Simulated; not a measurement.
# SnS (F-43m): converging a phonon calculation

Wanted: convergence of the phonons of SnS (F-43m) against cost.

Main program and level: unnamed code; DFT PBEsol, scalar-relativistic, plane waves, PAW; PAW set soft_1.

## Step 1: Set-up

The structure is cubic, space group F-43m (No. 216). The conventional cell has a = 6.417 Å, b = 6.417 Å, c = 6.417 Å, α = 90.00°, β = 90.00°, γ = 90.00°. Nearest to Sn lie 4 S at 2.78 Å. Nearest to S lie 4 Sn at 2.78 Å. Farther neighbours and most contacts between anions are not listed.

## Step 2: Tight relaxation

Phonons need a cell at rest on their own settings, so the relaxation is repeated with tight tolerances on forces and stress on the k mesh and occupations of the first response run.

File input.yaml:

```yaml
crystal:
  lattice:
    - [0.0, 3.2083604843, 3.2083604843]
    - [3.2083604843, 0.0, 3.2083604843]
    - [3.2083604843, 3.2083604843, 0.0]
  atoms:
    - { symbol: Sn, position: [0.0, 0.0, 0.0] }
    - { symbol: S, position: [0.75, 0.75, 0.75] }
kpoints:
  mp_grid: { grid: [12, 12, 12] }
hamiltonian:
  xc: pbesol
  pseudopotentials: { kind: paw, paw: { folder: soft_1 }, xc_functional: pbe }
scf:
  occupations: { method: methfessel_paxton, width: 0.2 }
output:
  forces: true
  stress: true
  eigenvalues: true
  write_density: true
  write_potential: true
  elf: true
  volumetric_format: npy
relax:
  adjacent_minimum: "off"
  f_tol: 0.001
  max_steps: 60
  cell: { stress_tol: 0.01 }
```

Started as:

```sh
> dft run input.yaml --threads 4 --pin off --max-ram 10240MiB --backend cpu --events-out ev --progress --plain --runs-dir out
```

Numbers of over 12 decimals in the logs are rounded to 6 here.

The log of the run:

```text
Engine: dft, aarch64-unknown-linux-gnu
Pseudopotentials: kind: paw
Pseudopotential: Sn, paw, valence charge 14, recommended cutoff 420 eV (normal), soft_1/Sn.paw
Pseudopotential: S, paw, valence charge 6, recommended cutoff 420 eV (normal), soft_1/S.paw
Functional definition: PBEsol
  exchange = pbesol_x
  correlation = pbesol_c
Crystal: 2 atoms, lattice volume = 66.051 Å³
[...]
--- Relaxed structure (2 steps of the walk, 2 accepted, 1 SCFs on fresh bases) ---
  F+E_penalty+E_count = -6834.96426136 eV   max|allowed force component| = 1.110e-15 eV/Å   (the final SCF, on the basis selected at the relaxed cell)
  cell:  # Å, volume = 66.1092 Å³
    - [0, 3.209302, 3.209302]
    - [3.209302, 0, 3.209302]
    - [3.209302, 3.209302, 0]
  atoms:
    - { symbol: Sn, position: [0, 0, 0] }
    - { symbol: S, position: [0.750000, 0.750000, 0.750000] }
[key lines of the parts left out:]
SCF converged after 7 iterations
Free energy (F): -6834.964261 eV
Fermi energy:    5.331988 eV
P = ⅓ Tr σ = -0.0075 GPa (-0.075 kbar)
```

Elapsed: 6.5 s, on 4 threads of Arm Neoverse V1, shared host; peak memory 0.43 GiB; 25 s of CPU time.

Little changed from the start: no atom moved by 0.005 Å and no cell edge by 0.1 %.

Numbers from this step:

```yaml
pressure: -0.007455 GPa
volume_per_atom: 33.05 Å³
gap_on_the_k_mesh: 0 eV
```

ELF in the ac plane of a cell with a along [110], b along [-110] and c along [001] of the cube at fractional y = 0.000, with atoms of Sn and S within 0.2 Å of it. It is the smooth field of the valence electrons, not physical close to the nuclei.

Ten even steps from '_' (0.00) to '@' (0.83), each cell a mean:
```
__..--==::......::==--..____::==--........--==::__
::--====::______::====--::::====--..____..--====::
======--..______..--==========--::________::======
----::..__________..::------::..____________::::--
....__________________......____________________..
__________________________________________________
__________________________________________________
__________......__________________........________
______..--======--..__________..::--====--::..____
____::==##%%%%%%##==::______..--**##%%%%##**--..__
__..==##@@@@@@@@@@##==..____::**%%@@@@@@@@%%++::__
__..++%%@@##==##@@%%==..__..--##@@@@++++@@@@##::__
::::==%%@@--__==@@%%==::::::--##@@##....##@@##--::
----==##@@##==##@@##==--------++@@@@==++@@@@++----
------++%%@@@@@@%%++----------==##@@@@@@@@##==----
..::----++%%%%%%++----::....----==##%%%%##==----..
____------======------______::------====------::__
```
Columns run along a (9.1 Å), rows up along c (6.4 Å), edges of the conventional cell, whose origin can differ from the input's. Atoms in or near the plane, at fractional coordinates: Sn at (0.50, 0.00), Sn at (0.00, 0.00), S at (0.75, 0.25), S at (0.25, 0.25).

Valence density in the ac plane of a cell with a along [110], b along [-110] and c along [001] of the cube at fractional y = 0.000, with atoms of Sn and S within 0.2 Å of it. It is the smooth field of the valence electrons, not physical close to the nuclei.

Ten steps, logarithmic in the rise over the least value, from '0' (0 e/Å³) to '9' (11 e/Å³), each cell a mean:
```
9852100012589963100001369
7531000001357642100001246
3210000001123321000000123
1100000000011110000000011
0000000000000000000000000
0000000000000000000000000
0000000000000000000000000
0000000000000000000000000
0000011100000000011110000
0001123211000000122221000
0002344431000001234432100
0012454542100002344443200
1113442443111112453354211
2223454543222222454453222
5422344432245432344443234
8742223222478853223322358
9852111112589973211112379
```
Columns run along a (9.1 Å), rows up along c (6.4 Å), edges of the conventional cell, whose origin can differ from the input's. Atoms in or near the plane, at fractional coordinates: Sn at (0.50, 0.00), Sn at (0.00, 0.00), S at (0.75, 0.25), S at (0.25, 0.25).

Electrostatic potential energy in the ac plane of a cell with a along [110], b along [-110] and c along [001] of the cube at fractional y = 0.000, with atoms of Sn and S within 0.2 Å of it. With pseudopotentials it is smooth inside the atoms' cores, unlike the true potential.

Values in eV, 9 rows by 16 columns, each cell a mean:
```
 -9 -16   4   8   8   6  -9 -14  -9 -16   4   8   8   6  -9 -14
 -4   3   7   8   8   8   5  -2  -4   3   7   8   8   8   5  -2
  8   8   9   9   9   9   8   8   8   8   9   9   9   9   8   8
  9   9   9   9   9   9   9   9   9   9   9   9   9   9   9   9
 10   9   9   8   8   9   9  10  10   9   9   8   8   9   9  10
  9   9   6  -9 -12   2   9   9   9   9   6  -9 -12   2   9   9
  7   7  -4 -32 -31 -15   6   7   7   7  -4 -32 -31 -15   6   7
-11  -1   1 -18 -22  -3   2  -9 -11  -1   1 -18 -22  -3   2  -9
 -1 -18   3   6   6   5 -12  -8  -1 -18   3   6   6   5 -12  -8
```
Columns run along a (9.1 Å; values clipped at the 3rd and 97th percentile), rows up along c (6.4 Å), edges of the conventional cell, whose origin can differ from the input's. Atoms in or near the plane, at fractional coordinates: Sn at (0.50, 0.00), Sn at (0.00, 0.00), S at (0.75, 0.25), S at (0.25, 0.25).

The forces vanish by symmetry and the pressure is -0.007 GPa, within the tolerances set. The cell now holds 33.05 Å³/atom.

## Step 3: The dispersion

Stability and thermal properties need the whole zone. Linear response on a 4×4×4 q mesh gives force constants as far as a supercell of that size would.

input.yaml, the sections that differ from step 2:

```yaml
crystal:
  lattice:
    - [0.0, 3.209302437, 3.209302437]
    - [3.209302437, 0.0, 3.209302437]
    - [3.209302437, 3.209302437, 0.0]
  atoms:
    - { symbol: Sn, position: [0.0, 0.0, 0.0] }
    - { symbol: S, position: [0.75, 0.75, 0.75] }
output:
  eigenvalues: true
phonons:
  method: dfpt
  qmesh: [4, 4, 4]
  temperatures: { t_max: 1000, t_step: 50 }
  qpath:
    path:
      - [[0.0, 0.0, 0.0], [-0.5, -0.5, 0.0], [-0.375, -0.375, 0.25]]
      - [[-0.375, 0.0, 0.375], [0.0, 0.0, 0.0], [0.0, 0.0, 0.5], [-0.5, -0.25, 0.25], [-0.5, -0.5, 0.0]]
    npoints: 10
# kpoints, hamiltonian, scf: as in step 2
# relax: removed
```

The log of the run:

```text
Warning: phonons: the dynamical matrix that this run interpolates holds no multipole term above the dipole-dipole one, and a site of this crystal is no centre of inversion, so its interpolated transverse optical and acoustic branches and sound speeds can stay off near Gamma, and the density of states and the thermodynamics with them. What a run solves at a wave vector of phonons.qpoints, Gamma apart, where the deck admits one, is free of this, and under fd what a larger phonons.supercell samples
[...]
Crystal: 2 atoms, lattice volume = 66.109 Å³
Basis set: ecut = 420 eV, 1291 PW (Γ), exchange–correlation on 64×64×64 points (8 copies of the dense FFT grid, shifted against one another)
Bands: 14, of which v1, the nominal top of the filled ones, is band 10 counted from 1 (9 counted from 0)
Symmetry: 24 space group operations
k-points: 72 of 1728 (time reversal used)
[...]
SCF iter   1: F=—  HF=-6835.078127 eV  |F-HF|=—  |Δ(HF+E_count)|=         —  Δρ=1.84e-2  dr2=4.55e-1  ethr=3.10e-3  ⟨swp⟩=6.3  Hψ=6509  notcnv=0
[...]
SCF iter   9: F=-6834.964261 eV  HF=-6834.964261 eV  |F-HF|=1.82e-12  |Δ(HF+E_count)|=  2.45e-10  S|Δr|=    0.00e0  Δρ=5.23e-8  dr2=1.39e-12  ethr=1.00e-12  ⟨swp⟩=6.1  Hψ=5733  notcnv=0
SCF 1 converged in 9 iterations: F = -6834.964261 eV  dr2 = 1.39e-12
[...]
SCF iter   4: F=-6834.964261 eV  HF=-6834.964261 eV  |F-HF|=5.46e-12  |Δ(HF+E_count)|=  9.09e-12  S|Δr|=    0.00e0  Δρ=5.26e-8  dr2=2.01e-12  ethr=1.00e-12  ⟨swp⟩=4.1  Hψ=3205  notcnv=0
SCF 2 converged in 4 iterations: F = -6834.964261 eV  dr2 = 2.01e-12
phonons: the bands overlap, so this run is a metal and interpolates without the dipole-dipole term. If the crystal is really an insulator or semiconductor, its LO-TO splitting is missing
NSCF: frozen V_eff on 72 k-points
WARN: eigensolver did not converge in 33 slots of this pass, the one above among them; of largest residual over every band (k=24): 1 band(s) unlocked (lowest unlocked band 13, counted from 0; max residual 1.52e-1 eV among the unlocked bands, 1.52e-1 eV over every band); of lowest unlocked band (k=2): band 13
[...]
DFPT response loops at q = (0, 0, 0) (fractional): preconditioner auto → Kerker (q_TF=auto, 2.235 Å⁻¹) (partly filled bands, converged f_vac=0.098); β = 1.00, the filter's whole step (`scf.mixing.beta` (0.50) is not read by the response loops under this deck's `scf.mixing.preconditioner`; to damp them name `kerker` or `kerker_dos`, under which they read `scf.mixing.beta`, and type it under 1.00, their step now; both keys bind the ground state too); Broyden in place of MSR1
[...]
SCF converged after 9 iterations
[...]
Free energy (F): -6834.964261 eV
[...]
Internal energy: -6834.965710 eV  (E = F + TS)
E sigma→0 (E₀):  -6834.964623 eV
Entropy (-TS):   0.001448 eV (0.724 meV/atom)
Fermi energy:    5.331987 eV
[...]
--- Band table (eV; the first three rows and the last of 72) ---
  k-point 0: bands = [... 6 lower, 0.3877, 2.7424, 2.7424, 2.7424, 7.0419, 7.0419, 7.0419, 10.6283]
  k-point 1: bands = [... 6 lower, 0.1561, 2.7010, 2.7010, 2.8865, 6.9866, 7.1164, 7.1164, 10.9468]
  k-point 2: bands = [... 6 lower, -0.3689, 2.5944, 2.5944, 3.1298, 6.9927, 7.3025, 7.3025, 11.6276]
  k-point 71: bands = [... 6 lower, -2.2092, 1.1841, 1.2639, 5.3672, 7.2954, 7.2981, 9.6106, 10.5697]
--- Phonons (Γ-DFPT): 2 representative perturbations + reference (Σ response iterations 6) ---
  ASR residual: 2.058e-5 → 0.000e0 eV/Å²; symmetrization residual: 1.729e-6 eV/Å²
  ASR residual per site (eV/Å²): 4.50e-6 2.06e-5
  Γ frequencies (cm⁻¹): 0.00 0.00 0.00 152.89 152.89 152.89
--- Phonons (arbitrary-q DFPT): 8 irreducible q on the 4×4×4 mesh ---
  q = [0.0000, 0.0000, 0.0000] (star 1, of the zone-centre solve; hermiticity 1.59e-6, symmetrization 1.37e-11): -0.00 -0.00 0.00 152.89 152.89 152.89
  q = [0.0000, 0.0000, 0.2500] (star 8, 2 solved perturbations on 936 of 1728 k-point pairs; hermiticity 7.63e-7, symmetrization 4.41e-12): -25.18 -25.18 52.71 142.69 142.69 189.00
[...]
q = [0.0000, 0.2500, 0.2500] (star 6, 4 solved perturbations in 1608 linear systems a pass and spin channel, the states on 510 of 1728 k-point pairs; hermiticity 2.13e-6, symmetrization 3.98e-13): -76.29 -76.29 75.99 104.18 104.18 198.70
[...]
sum rule: each row above includes the acoustic sum rule's correction from the zone centre's row sums; it moved no ω² by more than (0.42 cm⁻¹)²
  mesh force constants: q→R imaginary residual 2.84e-18; ASR residual 2.058e-5 → 0.000e0 eV/Å²; symmetrization residual 1.332e-15 eV/Å²
  interpolated dispersion: 62 rows × 6 modes
  density of states and harmonic sums: on the 20×20×20 q-mesh, interpolated from the force constants of a 4×4×4 supercell (no non-analytic term)
  largest difference from the sums on the solved wave vectors: F 4.62e-3 eV, S 6.08e-6 and C_V 1.46e-6 eV/K
  zero-point energy: 0.030683 eV/cell   skipped modes (ω ≤ 0): 512, of them read as no rigid motion or as one in doubt: 509 (1.998e0 modes/cell left out, lowest -120.43 cm⁻¹)   left out of the sums: 3.33e-1 of the cell's modes: C_V's classical limit lies that fraction below 3 k_B per atom; for a crystal, a wire or a layer, F and S can be off by more, and a phonons.interpolated_qmesh denser along its periods is the remedy for the sampling
```

Wall time 5.4 min (4 threads); peak memory 3.4 GiB; 21 min of CPU time.

Numbers from this step:

```
sum-rule residual before enforcement                    : 2.06e-5 eV/Å²
lowest frequency on the path                            : -120.4 cm⁻¹
point group                                             : -43m
highest frequency on the path or at a solved wavevector : 199.6 cm⁻¹
highest optical mode at the zone centre (no LO-TO term) : 152.9 cm⁻¹
lowest optical zone-centre mode                         : 152.9 cm⁻¹
lowest mode on the q mesh (acoustic modes at Γ apart)   : -120.4 cm⁻¹
```

Frequencies (cm⁻¹) solved at each irreducible wavevector; negative means imaginary. Frequencies by wavevector, by row:

```
q in reciprocal lattice units  star  mode 1  mode 2  mode 3  mode 4  mode 5  mode 6
                        0 0 0     1       0       0       0   152.9   152.9   152.9
                     0 0 0.25     8   -25.2   -25.2    52.7   142.7   142.7     189
                     0 0 -0.5     4   -30.1   -30.1   102.3   133.1   133.1   175.9
                  0 0.25 0.25     6   -76.3   -76.3      76   104.2   104.2   198.7
                  0 0.25 -0.5    24   -81.7   -71.8      90    98.5   107.5   192.7
                 0 0.25 -0.25    12   -85.2   -32.1    83.5   106.5   130.3   176.9
                  0 -0.5 -0.5     3  -120.4  -120.4    77.1    77.1   102.4   186.3
              0.25 -0.5 -0.25     6  -103.2   -91.9    78.7    89.4   114.8   190.6
```

Interpolated from a 4×4×4 q mesh. The phonon branches at the labelled points (cm⁻¹):

| point | branch 1 | branch 2 | branch 3 | branch 4 | branch 5 | branch 6 |
| --- | --- | --- | --- | --- | --- | --- |
| Γ | 0 | 0 | 0 | 153 | 153 | 153 |
| halfway | -76 | -76 | 76 | 104 | 104 | 199 |
| X | -120 | -120 | 77 | 77 | 102 | 186 |
| halfway | -116 | -108 | 78 | 80 | 107 | 189 |
| U | -109 | -77 | 81 | 92 | 113 | 191 |
| jump to K | -109 | -77 | 81 | 92 | 113 | 191 |
| halfway | -60 | -20 | 67 | 118 | 142 | 180 |
| Γ | 0 | 0 | 0 | 153 | 153 | 153 |
| halfway | -25 | -25 | 53 | 143 | 143 | 189 |
| L | -30 | -30 | 102 | 133 | 133 | 176 |
| halfway | -80 | -48 | 93 | 108 | 115 | 187 |
| W | -103 | -92 | 79 | 89 | 115 | 191 |
| halfway | -109 | -104 | 78 | 83 | 110 | 190 |
| X | -120 | -120 | 77 | 77 | 102 | 186 |

The phonon branches as a text plot (rows in cm⁻¹):

```
    193 |    ***************                ***       ***********
    180 |   *               ********      **   *******
    166 |  *                        *    *
    153 |***                     ***********
    140 |   *                  ** **        ******
    126 |    **              **  *                ****
    113 |              **********                   ***********
    100 |      * ******    *                    *********      **
     86 |       ****   ********                *       ********
     73 |      *    *****      **             *          ********
     60 |    **                  *           *
     46 |   *                     **       **
     33 |  *                        *     *
     20 | *                          *   *
      6 |*                           ****
     -7 |                        ****   **
    -20 | *                    **    *    ***
    -34 |  *                 **   ***        ********
    -47 |   *               *    *                  ***
    -60 |    **            *    *                    * **
    -74 |      *          *    *                      *
    -87 |       *        *   **                        * ***
   -100 |        *      *  **                           ******
   -114 |         *********                                   ***
         Γ           X  U|K            Γ         L        W     X
```

Symmetry leaves 8 wavevectors to solve. The lowest mode among them, the acoustic zeros apart, lies at q = (0, -0.5, -0.5) and is imaginary, 120.4i cm⁻¹, so the energy falls along it.

## Step 4: Another q mesh, q mesh 2×2×2

The q mesh is changed to 2×2×2, to see how far the force constants must reach.

input.yaml, as its differences from that of step 3:

```diff
@@ -19,3 +19,3 @@
   method: dfpt
-  qmesh: [4, 4, 4]
+  qmesh: [2, 2, 2]
   temperatures: { t_max: 1000, t_step: 50 }
```

The log of the run:

```text
[...]
Crystal: 2 atoms, lattice volume = 66.109 Å³
Basis set: ecut = 420 eV, 1291 PW (Γ), exchange–correlation on 64×64×64 points (8 copies of the dense FFT grid, shifted against one another)
Bands: 14, of which v1, the nominal top of the filled ones, is band 10 counted from 1 (9 counted from 0)
Symmetry: 24 space group operations
k-points: 72 of 1728 (time reversal used)
[...]
SCF iter   1: F=—  HF=-6835.078127 eV  |F-HF|=—  |Δ(HF+E_count)|=         —  Δρ=1.84e-2  dr2=4.55e-1  ethr=3.10e-3  ⟨swp⟩=6.3  Hψ=6509  notcnv=0
[...]
SCF iter   9: F=-6834.964261 eV  HF=-6834.964261 eV  |F-HF|=1.82e-12  |Δ(HF+E_count)|=  2.45e-10  S|Δr|=    0.00e0  Δρ=5.23e-8  dr2=1.39e-12  ethr=1.00e-12  ⟨swp⟩=6.1  Hψ=5733  notcnv=0
SCF 1 converged in 9 iterations: F = -6834.964261 eV  dr2 = 1.39e-12
[...]
SCF iter   4: F=-6834.964261 eV  HF=-6834.964261 eV  |F-HF|=5.46e-12  |Δ(HF+E_count)|=  9.09e-12  S|Δr|=    0.00e0  Δρ=5.26e-8  dr2=2.01e-12  ethr=1.00e-12  ⟨swp⟩=4.1  Hψ=3205  notcnv=0
SCF 2 converged in 4 iterations: F = -6834.964261 eV  dr2 = 2.01e-12
[...]
SCF converged after 9 iterations
[...]
Free energy (F): -6834.964261 eV
[...]
Internal energy: -6834.965710 eV  (E = F + TS)
E sigma→0 (E₀):  -6834.964623 eV
Entropy (-TS):   0.001448 eV (0.724 meV/atom)
Fermi energy:    5.331987 eV
[...]
--- Band table (eV; the first three rows and the last of 72) ---
  k-point 0: bands = [... 6 lower, 0.3877, 2.7424, 2.7424, 2.7424, 7.0419, 7.0419, 7.0419, 10.6283]
  k-point 1: bands = [... 6 lower, 0.1561, 2.7010, 2.7010, 2.8865, 6.9866, 7.1164, 7.1164, 10.9468]
  k-point 2: bands = [... 6 lower, -0.3689, 2.5944, 2.5944, 3.1298, 6.9927, 7.3025, 7.3025, 11.6276]
  k-point 71: bands = [... 6 lower, -2.2092, 1.1841, 1.2639, 5.3672, 7.2954, 7.2981, 9.6106, 10.5697]
[...]
ASR residual: 2.058e-5 → 0.000e0 eV/Å²; symmetrization residual: 1.729e-6 eV/Å²
  ASR residual per site (eV/Å²): 4.50e-6 2.06e-5
  Γ frequencies (cm⁻¹): 0.00 0.00 0.00 152.89 152.89 152.89
--- Phonons (arbitrary-q DFPT): 3 irreducible q on the 2×2×2 mesh ---
[...]
interpolated dispersion: 62 rows × 6 modes
[...]
```

The job ended after 53 s (4 threads; peak memory 1.2 GiB; 3.4 min of CPU time).

Numbers from this step:

```yaml
highest_frequency_on_the_path_or_at_a_solved_wavevector: 186.3 cm⁻¹
```

Frequencies (cm⁻¹) solved at each irreducible wavevector; negative means imaginary. Frequencies by wavevector, by row:

```
q in reciprocal lattice units  star  mode 1  mode 2  mode 3  mode 4  mode 5  mode 6
                        0 0 0     1       0       0       0   152.9   152.9   152.9
                     0 0 -0.5     4   -30.1   -30.1   102.3   133.1   133.1   175.9
                  0 -0.5 -0.5     3  -120.4  -120.4    77.1    77.1   102.4   186.3
```

Interpolated from a 2×2×2 q mesh. The phonon branches at the labelled points (cm⁻¹):

```csv
point,branch 1,branch 2,branch 3,branch 4,branch 5,branch 6
Γ,0,0,0,153,153,153
halfway,-36,-36,83,113,113,177
X,-120,-120,77,77,102,186
halfway,-112,-106,78,81,103,180
U,-90,-59,83,89,106,163
jump to K,-90,-59,83,89,106,163
halfway,-29,38,84,135,138,155
Γ,0,0,0,153,153,153
halfway,-17,-17,84,143,143,159
L,-30,-30,102,133,133,176
halfway,-62,47,90,108,129,151
W,-111,61,94,101,116,127
halfway,-116,-78,80,84,103,172
X,-120,-120,77,77,102,186
```

The phonon branches as a text plot (rows in cm⁻¹):

```
    180 |      **********                       ***           ***
    167 |   ***          **                  ***   **        *
    154 |***               *   **************        **     *
    142 |  **               *** *****      ****        **  *
    129 |    **             *****              ************
    116 |      *           * **                     **   **
    103 |       * ********* *                 ******* ***********
     90 |       **      *********           **       *********
     78 |    ***  *********      *         *                 ****
     65 |                         **                    ****
     52 |   *               ****    *     *           **
     39 |  *               *    *        *           *
     27 | *                      *   *  *
     14 |  **                     ***               *
      1 |**                          ****                   *
    -12 |    **                   ****   ****      *
    -25 |                       **           ******
    -37 |      *             ***                  ***
    -50 |                   *                        *       *
    -63 |       *         *                           *
    -76 |                * *                           *
    -88 |        *      * *                             *     *
   -101 |         **   ***
   -114 |           ****                                 ********
         Γ           X  U|K            Γ         L        W     X
```

The highest branch reaches 186 cm⁻¹ on this path, at X. A branch goes imaginary (drawn negative), down to -120 cm⁻¹ at X, so this structure is not a minimum of the harmonic energy.

(Part 1 of 3 ends here.)

[Logs are printed without paths, hosts, clocks, repeated set-up lines and the standing remarks that a program may print on its own settings, such as how far it seeks lower states.]

[Hosts, paths, dates, database ids (printed as entryN), source tags and the programs' standing remarks are cut or masked in the printed files.]
